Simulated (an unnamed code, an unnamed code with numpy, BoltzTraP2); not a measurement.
# ThSeO: band edges against volume, part 3 of 3

Aim: follow the gap, extrema and masses of ThSeO with volume.

unnamed code; DFT LDA, scalar-relativistic, plane waves, PAW.

So far, gap on the ground-state mesh (eV): step 2 (the cell as tabulated) 0.726; step 3 (curvature at the band edges) 0.726; step 5 (bands over the whole zone, V/V0 1.05) 0.914; step 6 (effective masses, V/V0 1.05) 0.914; step 9 (curvature at the band edges, V/V0 1.025) 0.808.

**10. Another volume, V/V0 0.975**

The next volume of the series.

The cell differs from the one that the last finished run ended in (a 4.038 → 4.004 Å, b 4.038 → 4.004 Å, c 7.206 → 6.971 Å).

input.yaml

```yaml
crystal:
  lattice:
    - [4.0040656225, 0.0, 0.0]
    - [0.0, 4.0040656225, 0.0]
    - [0.0, 0.0, 6.9709215766]
  atoms:
    - { symbol: Th, position: [0.0, 0.5, 0.1853393609] }
    - { symbol: Th, position: [0.5, 0.0, 0.8146606391] }
    - { symbol: Se, position: [0.0, 0.5, 0.6384934241] }
    - { symbol: Se, position: [0.5, 0.0, 0.3615065759] }
    - { symbol: O, position: [0.0, 0.0, 0.0] }
    - { symbol: O, position: [0.5, 0.5, 0.0] }
kpoints:
  mp_grid: { grid: [8, 8, 4] }
hamiltonian:
  xc: lda
scf:
  occupations: { method: gaussian, width: 0.02 }
output:
  forces: true
  stress: true
  eigenvalues: true
relax:
  adjacent_minimum: "off"
  f_tol: 0.001
  max_steps: 60
  cell: { stress_tol: 0.02, fix: [volume] }
```

Run with:

```console
dft run input.yaml --threads 4 --pin off --max-ram 9216MiB --backend cpu --events-out ev --progress --plain --runs-dir out
```

Numbers of over 12 decimals in the logs are rounded to 6 here.

The program printed:

```text
[...]
Crystal: 6 atoms, lattice volume = 111.762 Å³
Basis set: ecut = 420 eV, 2167 PW (Γ)
Bands: 41, of which v1, the nominal top of the filled ones, is band 34 counted from 1 (33 counted from 0)
Symmetry: 16 space group operations
[...]
k-points: 45 of 256
[...]
cell:  # Å, volume = 111.7616 Å³
    - [3.996884, 0, 0.0]
    - [0, 3.996884, 0.0]
    - [0.0, 0.0, 6.995994]
  atoms:
    - { symbol: Th, position: [0, 0.5, 0.187090] }
    - { symbol: Th, position: [0.5, 0, 0.812910] }
    - { symbol: Se, position: [0, 0.5, 0.636865] }
    - { symbol: Se, position: [0.5, 0, 0.363135] }
    - { symbol: O, position: [0, 0, 0] }
    - { symbol: O, position: [0.5, 0.5, 0] }
[key lines of the parts left out:]
SCF converged after 4 iterations
Free energy (F): -37634.824553 eV
Fermi energy:    13.792377 eV
P = ⅓ Tr σ = -2.6603 GPa (-26.603 kbar)
```

It took 25 s on 4 threads of Arm Neoverse V2, shared host; peak memory 0.57 GiB.

Step by step:

```csv
step,energy less that of the first step (eV),largest force component (eV/Å),pressure (GPa),volume (Å³)
1,0.0000,0.2540,-2.31,111.76
2,0.0083,0.5169,-3.29,111.76
3,-0.0042,0.0262,-2.67,111.76
4,-0.0043,0.0138,-2.67,111.76
5,-0.0043,0.0004,-2.66,111.76
6*,-0.0044,0.0004,-2.66,111.76
7,-0.0044,0.0004,-2.66,111.76
8*,-0.0044,0.0004,-2.66,111.76
```

Relaxation steps marked * repeat the geometry before them on a plane-wave basis chosen anew for their cell, so energy and pressure can jump there. Relaxation step 2 was tried and not accepted.

The run keeps the 16 symmetry operations that it works with, so distortions that break them were not tested.

```
conventional cell, symmetrised  before  after  change
                         a (Å)   4.004  3.997  -0.2 %
                         b (Å)   4.004  3.997  -0.2 %
                         c (Å)   6.971  6.996  +0.4 %
              volume (Å³/atom)   18.63  18.63  -0.0 %
```

The atoms that moved most (Å, as changes of fractional coordinates times the final cell):

```
atom     dx     dy      dz  length
 Th1  0.000  0.000   0.012   0.012
 Th2  0.000  0.000  -0.012   0.012
 Se3  0.000  0.000  -0.011   0.011
 Se4  0.000  0.000   0.011   0.011
```

Final coordinates:

```xyz
6
Lattice="3.9969 0.0000 0.0000 0.0000 3.9969 0.0000 0.0000 0.0000 6.9960" Properties=species:S:1:pos:R:3 pbc="T T T"
Th    0.0000    1.9984    1.3089
Th    1.9984    0.0000    5.6871
Se    0.0000    1.9984    4.4555
Se    1.9984    0.0000    2.5405
O     0.0000    0.0000    0.0000
O     1.9984    1.9984    0.0000
```

The relaxation ends with a largest force component of 4.1e-4 eV/Å.

**11. Bands over the whole zone, V/V0 0.975**

input.yaml

```yaml
crystal:
  lattice:
    - [3.9968843487, 0.0, 0.0]
    - [0.0, 3.9968843487, 0.0]
    - [0.0, 0.0, 6.9959936397]
  atoms:
    - { symbol: Th, position: [0.0, 0.5, 0.1870896837] }
    - { symbol: Th, position: [0.5, 0.0, 0.8129103163] }
    - { symbol: Se, position: [0.0, 0.5, 0.6368645561] }
    - { symbol: Se, position: [0.5, 0.0, 0.3631354439] }
    - { symbol: O, position: [0.0, 0.0, 0.0] }
    - { symbol: O, position: [0.5, 0.5, 0.0] }
kpoints:
  mp_grid: { grid: [8, 8, 4] }
  band_path:
    path:
      - [[0.0, 0.0, 0.0], [0.0, 0.5, 0.0], [0.5, 0.5, 0.0], [0.0, 0.0, 0.0], [0.0, 0.0, 0.5], [0.0, 0.5, 0.5], [0.5, 0.5, 0.5], [0.0, 0.0, 0.5]]
      - [[0.0, 0.5, 0.0], [0.0, 0.5, 0.5]]
      - [[0.5, 0.5, 0.0], [0.5, 0.5, 0.5]]
    npoints: 8
hamiltonian:
  xc: lda
scf:
  occupations: { method: gaussian, width: 0.01 }
  n_extra_bands: 12
output:
  eigenvalues: true
  boltztrap: { nscf_kmesh: [10, 10, 6] }
checkpoint:
  read: start.run
  write: ck
  compress: false
  write_wavefunctions: false
  write_every: 100000
```

The program printed:

```text
[...]
Crystal: 6 atoms, lattice volume = 111.762 Å³
Basis set: ecut = 420 eV, 2183 PW (Γ)
Bands: 46, of which v1, the nominal top of the filled ones, is band 34 counted from 1 (33 counted from 0)
Symmetry: 16 space group operations
[...]
k-points: 45 of 256
[...]
--- Band table (eV; the first three rows and the last of 45) ---
  k-point 0: bands = [... 30 lower, 11.4219, 13.2041, 13.4840, 13.4840, 14.1003, 15.3116, 15.7982, 16.1090, ... 8 higher]
  k-point 1: bands = [... 30 lower, 11.6090, 12.6563, 13.2595, 13.2595, 14.2764, 15.1388, 15.8034, 16.2197, ... 8 higher]
  k-point 2: bands = [... 30 lower, 11.8440, 11.9448, 12.9872, 12.9872, 14.6693, 14.7477, 15.8091, 16.3222, ... 8 higher]
  k-point 44: bands = [... 30 lower, 11.8841, 11.8841, 12.1254, 12.1254, 15.9408, 15.9408, 16.1297, 16.1297, ... 8 higher]
[key lines of the parts left out:]
SCF converged after 2 iterations
Free energy (F): -37634.824553 eV
Fermi energy:    13.792210 eV
```

The job ended after 7.3 s (4 threads; peak memory 0.54 GiB; 28 s of CPU time).

**12. Curvature at the band edges, V/V0 0.975**

input.yaml, the sections that differ from step 11:

```yaml
kpoints:
  mp_grid: { grid: [8, 8, 4] }
output:
  eigenvalues: true
  eigenstates:
    kpoints:
      - [0.0, 0.0, 0.0]
      - [0.005088991, 0.0, 0.0]
      - [0.0, 0.005088991, 0.0]
      - [0.0, 0.0, 0.008907576]
      - [0.00359846, 0.00359846, 0.0]
      - [0.00359846, -0.00359846, 0.0]
      - [0.00359846, 0.0, 0.006298607]
      - [0.00359846, 0.0, -0.006298607]
      [... 98 more points cut here ...]
# crystal, hamiltonian, scf, checkpoint: as in step 11
```

The program printed:

```text
[...]
Crystal: 6 atoms, lattice volume = 111.762 Å³
Basis set: ecut = 420 eV, 2183 PW (Γ)
Bands: 46, of which v1, the nominal top of the filled ones, is band 34 counted from 1 (33 counted from 0)
Symmetry: 16 space group operations
[...]
k-points: 45 of 256
[...]
--- Band table (eV; the first three rows and the last of 45) ---
  k-point 0: bands = [... 30 lower, 11.4219, 13.2041, 13.4840, 13.4840, 14.1003, 15.3116, 15.7982, 16.1090, ... 8 higher]
  k-point 1: bands = [... 30 lower, 11.6090, 12.6563, 13.2595, 13.2595, 14.2764, 15.1388, 15.8034, 16.2197, ... 8 higher]
  k-point 2: bands = [... 30 lower, 11.8440, 11.9448, 12.9872, 12.9872, 14.6693, 14.7477, 15.8091, 16.3222, ... 8 higher]
  k-point 44: bands = [... 30 lower, 11.8841, 11.8841, 12.1254, 12.1254, 15.9408, 15.9408, 16.1297, 16.1297, ... 8 higher]
[key lines of the parts left out:]
SCF converged after 2 iterations
Free energy (F): -37634.824553 eV
Fermi energy:    13.792210 eV
```

The job ended after 6.3 s (4 threads; peak memory 0.57 GiB).

At V/V0 = 0.975 the gap is 0.62 eV, from Γ to Γ, against 0.81 eV (Γ to Γ) at 1.025.

**13. Another volume, V/V0 0.95**

The next volume of the series.

The cell differs from the one that the last finished run ended in (a 3.997 → 3.970 Å, b 3.997 → 3.970 Å, c 6.996 → 6.911 Å).

input.yaml

```yaml
crystal:
  lattice:
    - [3.9695460977, 0.0, 0.0]
    - [0.0, 3.9695460977, 0.0]
    - [0.0, 0.0, 6.9108244346]
  atoms:
    - { symbol: Th, position: [0.0, 0.5, 0.1853393609] }
    - { symbol: Th, position: [0.5, 0.0, 0.8146606391] }
    - { symbol: Se, position: [0.0, 0.5, 0.6384934241] }
    - { symbol: Se, position: [0.5, 0.0, 0.3615065759] }
    - { symbol: O, position: [0.0, 0.0, 0.0] }
    - { symbol: O, position: [0.5, 0.5, 0.0] }
kpoints:
  mp_grid: { grid: [8, 8, 4] }
hamiltonian:
  xc: lda
scf:
  occupations: { method: gaussian, width: 0.02 }
output:
  forces: true
  stress: true
  eigenvalues: true
relax:
  adjacent_minimum: "off"
  f_tol: 0.001
  max_steps: 60
  cell: { stress_tol: 0.02, fix: [volume] }
```

The program printed:

```text
[...]
Crystal: 6 atoms, lattice volume = 108.896 Å³
Basis set: ecut = 420 eV, 2151 PW (Γ)
Bands: 41, of which v1, the nominal top of the filled ones, is band 34 counted from 1 (33 counted from 0)
Symmetry: 16 space group operations
[...]
k-points: 45 of 256
[...]
cell:  # Å, volume = 108.8959 Å³
    - [3.969722, 0.0, 0.0]
    - [0.0, 3.969722, 0.0]
    - [0.0, 0.0, 6.910213]
  atoms:
    - { symbol: Th, position: [0, 0.5, 0.188806] }
    - { symbol: Th, position: [0.5, 0, 0.811194] }
    - { symbol: Se, position: [0, 0.5, 0.635844] }
    - { symbol: Se, position: [0.5, 0, 0.364156] }
    - { symbol: O, position: [0, 0, 0] }
    - { symbol: O, position: [0.5, 0.5, 0] }
[key lines of the parts left out:]
SCF converged after 5 iterations
Free energy (F): -37634.842293 eV
Fermi energy:    14.227527 eV
P = ⅓ Tr σ = 0.7684 GPa (7.684 kbar)
```

Elapsed: 19 s, on 4 threads; peak memory 0.56 GiB; 74 s of CPU time.

Step by step:

```csv
step,energy less that of the first step (eV),largest force component (eV/Å),pressure (GPa),volume (Å³)
1,0.0000,0.5340,1.61,108.90
2,0.0352,1.0677,-0.43,108.90
3,-0.0150,0.0257,0.80,108.90
4,-0.0150,0.0076,0.77,108.90
5,-0.0150,0.0004,0.77,108.90
6*,-0.0150,0.0004,0.77,108.90
```

Relaxation steps marked * repeat the geometry before them on a plane-wave basis chosen anew for their cell, so energy and pressure can jump there. Relaxation step 2 was tried and not accepted.

The run keeps the 16 symmetry operations that it works with, so distortions that break them were not tested.

```csv
"conventional cell, symmetrised",before,after,change
a (Å),3.970,3.970,+0.0 %
b (Å),3.970,3.970,+0.0 %
c (Å),6.911,6.910,-0.0 %
volume (Å³/atom),18.15,18.15,-0.0 %
```

The atoms that moved most (Å, as changes of fractional coordinates times the final cell):

```
atom     dx     dy      dz  length
 Th1  0.000  0.000   0.024   0.024
 Th2  0.000  0.000  -0.024   0.024
 Se3  0.000  0.000  -0.018   0.018
 Se4  0.000  0.000   0.018   0.018
```

Final coordinates:

```cif
data_structure
_symmetry_space_group_name_H-M 'P 1'
_symmetry_Int_Tables_number 1
_cell_length_a 3.9697
_cell_length_b 3.9697
_cell_length_c 6.9102
_cell_angle_alpha 90.000
_cell_angle_beta 90.000
_cell_angle_gamma 90.000
_cell_volume 108.90
loop_
_atom_site_label
_atom_site_type_symbol
_atom_site_fract_x
_atom_site_fract_y
_atom_site_fract_z
_atom_site_occupancy
Th1 Th 0.00000 0.50000 0.18881 1
Th2 Th 0.50000 0.00000 0.81119 1
Se3 Se 0.00000 0.50000 0.63584 1
Se4 Se 0.50000 0.00000 0.36416 1
O5 O 0.00000 0.00000 0.00000 1
O6 O 0.50000 0.50000 0.00000 1
```

The relaxation ends with a largest force component of 4.2e-4 eV/Å.

**14. Bands over the whole zone, V/V0 0.95**

input.yaml

```yaml
crystal:
  lattice:
    - [3.9697216822, 0.0, 0.0]
    - [0.0, 3.9697216822, 0.0]
    - [0.0, 0.0, 6.9102131036]
  atoms:
    - { symbol: Th, position: [0.0, 0.5, 0.1888062618] }
    - { symbol: Th, position: [0.5, 0.0, 0.8111937382] }
    - { symbol: Se, position: [0.0, 0.5, 0.6358442144] }
    - { symbol: Se, position: [0.5, 0.0, 0.3641557856] }
    - { symbol: O, position: [0.0, 0.0, 0.0] }
    - { symbol: O, position: [0.5, 0.5, 0.0] }
kpoints:
  mp_grid: { grid: [8, 8, 4] }
  band_path:
    path:
      - [[0.0, 0.0, 0.0], [0.0, 0.5, 0.0], [0.5, 0.5, 0.0], [0.0, 0.0, 0.0], [0.0, 0.0, 0.5], [0.0, 0.5, 0.5], [0.5, 0.5, 0.5], [0.0, 0.0, 0.5]]
      - [[0.0, 0.5, 0.0], [0.0, 0.5, 0.5]]
      - [[0.5, 0.5, 0.0], [0.5, 0.5, 0.5]]
    npoints: 8
hamiltonian:
  xc: lda
scf:
  occupations: { method: gaussian, width: 0.01 }
  n_extra_bands: 12
output:
  eigenvalues: true
  boltztrap: { nscf_kmesh: [10, 10, 6] }
checkpoint:
  read: start.run
  write: ck
  compress: false
  write_wavefunctions: false
  write_every: 100000
```

The program printed:

```text
[...]
Crystal: 6 atoms, lattice volume = 108.896 Å³
Basis set: ecut = 420 eV, 2151 PW (Γ)
Bands: 46, of which v1, the nominal top of the filled ones, is band 34 counted from 1 (33 counted from 0)
Symmetry: 16 space group operations
[...]
k-points: 45 of 256
[...]
--- Band table (eV; the first three rows and the last of 45) ---
  k-point 0: bands = [... 30 lower, 11.7964, 13.6733, 13.9696, 13.9696, 14.4849, 15.7978, 16.3288, 16.6442, ... 8 higher]
  k-point 1: bands = [... 30 lower, 11.9951, 13.1123, 13.7316, 13.7316, 14.6746, 15.6074, 16.3347, 16.7561, ... 8 higher]
  k-point 2: bands = [... 30 lower, 12.2432, 12.3812, 13.4435, 13.4435, 15.1213, 15.1582, 16.3410, 16.8517, ... 8 higher]
  k-point 44: bands = [... 30 lower, 12.3374, 12.3374, 12.6168, 12.6168, 16.4807, 16.4807, 16.6593, 16.6593, ... 8 higher]
[key lines of the parts left out:]
SCF converged after 2 iterations
Free energy (F): -37634.842293 eV
Fermi energy:    14.227326 eV
```

The job ended after 7.3 s (4 threads; peak memory 0.53 GiB).

**15. Curvature at the band edges, V/V0 0.95**

input.yaml, the sections that differ from step 14:

```yaml
kpoints:
  mp_grid: { grid: [8, 8, 4] }
output:
  eigenvalues: true
  eigenstates:
    kpoints:
      - [0.0, 0.0, 0.0]
      - [0.005054407, 0.0, 0.0]
      - [0.0, 0.005054407, 0.0]
      - [0.0, 0.0, 0.008798357]
      - [0.003574005, 0.003574005, 0.0]
      - [0.003574005, -0.003574005, 0.0]
      - [0.003574005, 0.0, 0.006221378]
      - [0.003574005, 0.0, -0.006221378]
      [... 98 more points cut here ...]
# crystal, hamiltonian, scf, checkpoint: as in step 14
```

The program printed:

```text
[...]
Crystal: 6 atoms, lattice volume = 108.896 Å³
Basis set: ecut = 420 eV, 2151 PW (Γ)
Bands: 46, of which v1, the nominal top of the filled ones, is band 34 counted from 1 (33 counted from 0)
Symmetry: 16 space group operations
[...]
k-points: 45 of 256
[...]
--- Band table (eV; the first three rows and the last of 45) ---
  k-point 0: bands = [... 30 lower, 11.7964, 13.6733, 13.9696, 13.9696, 14.4849, 15.7978, 16.3288, 16.6442, ... 8 higher]
  k-point 1: bands = [... 30 lower, 11.9951, 13.1123, 13.7316, 13.7316, 14.6746, 15.6074, 16.3347, 16.7561, ... 8 higher]
  k-point 2: bands = [... 30 lower, 12.2432, 12.3812, 13.4435, 13.4435, 15.1213, 15.1582, 16.3410, 16.8517, ... 8 higher]
  k-point 44: bands = [... 30 lower, 12.3374, 12.3374, 12.6168, 12.6168, 16.4807, 16.4807, 16.6593, 16.6593, ... 8 higher]
[key lines of the parts left out:]
SCF converged after 2 iterations
Free energy (F): -37634.842293 eV
Fermi energy:    14.227326 eV
```

Elapsed: 6.3 s, on 4 threads; peak memory 0.56 GiB; 24 s of CPU time.

At V/V0 = 0.95 the gap is 0.52 eV, from Γ to Γ, against 0.62 eV (Γ to Γ) at 0.975.

**16. The series**

This step: DFT LDA, scalar-relativistic, plane waves, PAW (unnamed code with numpy post-processing).

Series, by row:

```csv
V/V0,pressure (GPa),gap (eV),VBM,CBM,electron conductivity mass (m_e),hole conductivity mass (m_e)
1.05,-9.04,0.9138,Γ,Γ,0.517,0.961
1.025,-7.77,0.8082,Γ,Γ,0.501,0.587
1,-5.74,0.7263,Γ,Γ,0.486,0.47
0.975,-2.66,0.6164,Γ,Γ,0.466,0.437
0.95,0.77,0.5153,Γ,Γ,0.449,0.405
```

The gap by pressure:

```csv
pressure (GPa),gap (eV)
-9.04,0.914
-7.77,0.808
-5.74,0.726
-2.66,0.616
0.77,0.515
```

**17. Outcome**

- V/V0, first and last: 1.05 and 0.95
- pressure (GPa), first and last: -9.04 and 0.77
- gap (eV), first and last: 0.9138 and 0.5153
- electron conductivity mass (m_e), first and last: 0.517 and 0.449
- hole conductivity mass (m_e), first and last: 0.961 and 0.405

**Reading.** A parabola through the 4 points from -7.8 to 0.8 GPa with the conduction minimum at Γ gives a gap of 0.54 eV and a slope of -28 meV/GPa at zero pressure. The gap narrows with pressure over the whole range. A real crystal may change phase within this range. Semilocal functionals usually give gaps that are too small, and light masses that are too light along with them. Spin–orbit coupling is left out, which can shift and split bands of the heavier elements.

[Launcher and loader lines and one remark on files are left out of these logs.]

[Logs are printed without paths, hosts, clocks, repeated set-up lines and the standing remarks that a program may print on its own settings, such as how far it seeks lower states.]

[Hosts, paths, dates, database ids (printed as entryN), source tags and the programs' standing remarks are cut or masked in the printed files.]
